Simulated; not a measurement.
```xyz
2
Lattice="0.000 2.989 2.989 2.989 0.000 2.989 2.989 2.989 0.000" Properties=species:S:1:pos:R:3 pbc="T T T" subject="Lattice dynamics of LaP (Fm-3m)" method="DFT PBEsol, scalar-relativistic, plane waves, PAW" program="unnamed code" settings_of_one_run="cutoff 420 eV, 12×12×12 k-mesh, 4×4×4 q-mesh, Methfessel-Paxton occupations, smearing width 0.15 eV" cost="2 runs, 87 s in all on 4 threads of AMD EPYC 9R45, shared host (the runs of this entry)" notes="With no gap, or one that is small against the smearing, the frequencies hang on the k mesh and the smearing, most of all near Kohn anomalies. A semilocal functional can close a gap that the real compound would have, so the metallic treatment may be an artefact of the level. Spin-orbit coupling is left out, which can matter for the heavy elements here. These are harmonic frequencies at zero temperature: anharmonic shifts, linewidths and thermal expansion are left out." space_group_within_0p01_a="Fm-3m" volume_per_atom="26.7 Å³" electronic_character="no gap on this mesh" highest_optical_mode_at_the_zone_centre_no_lo_to_term="161 cm⁻¹" lowest_optical_zone_centre_mode="161 cm⁻¹" lowest_mode_on_the_q_mesh_acoustic_modes_at_gamma_apart="60.9 cm⁻¹" highest_frequency_on_the_path_or_at_a_solved_wavevector="283 cm⁻¹" zero_point_energy_per_atom="30.4 meV" heat_capacity_at_300_k="23.6 J/(mol atoms K)" vibrational_entropy_at_300_k="33.8 J/(mol atoms K)" debye_temperature_second_moment="325 K" imaginary_modes_on_the_4x4x4_q_mesh="none"
La    0.000    0.000    0.000
P     2.989    2.989    2.989
```

[Logs are printed without paths, hosts, clocks, repeated set-up lines and the standing remarks that a program may print on its own settings, such as how far it seeks lower states.]

[Hosts, paths, dates, database ids (printed as entryN), source tags and the programs' standing remarks are cut or masked in the printed files.]
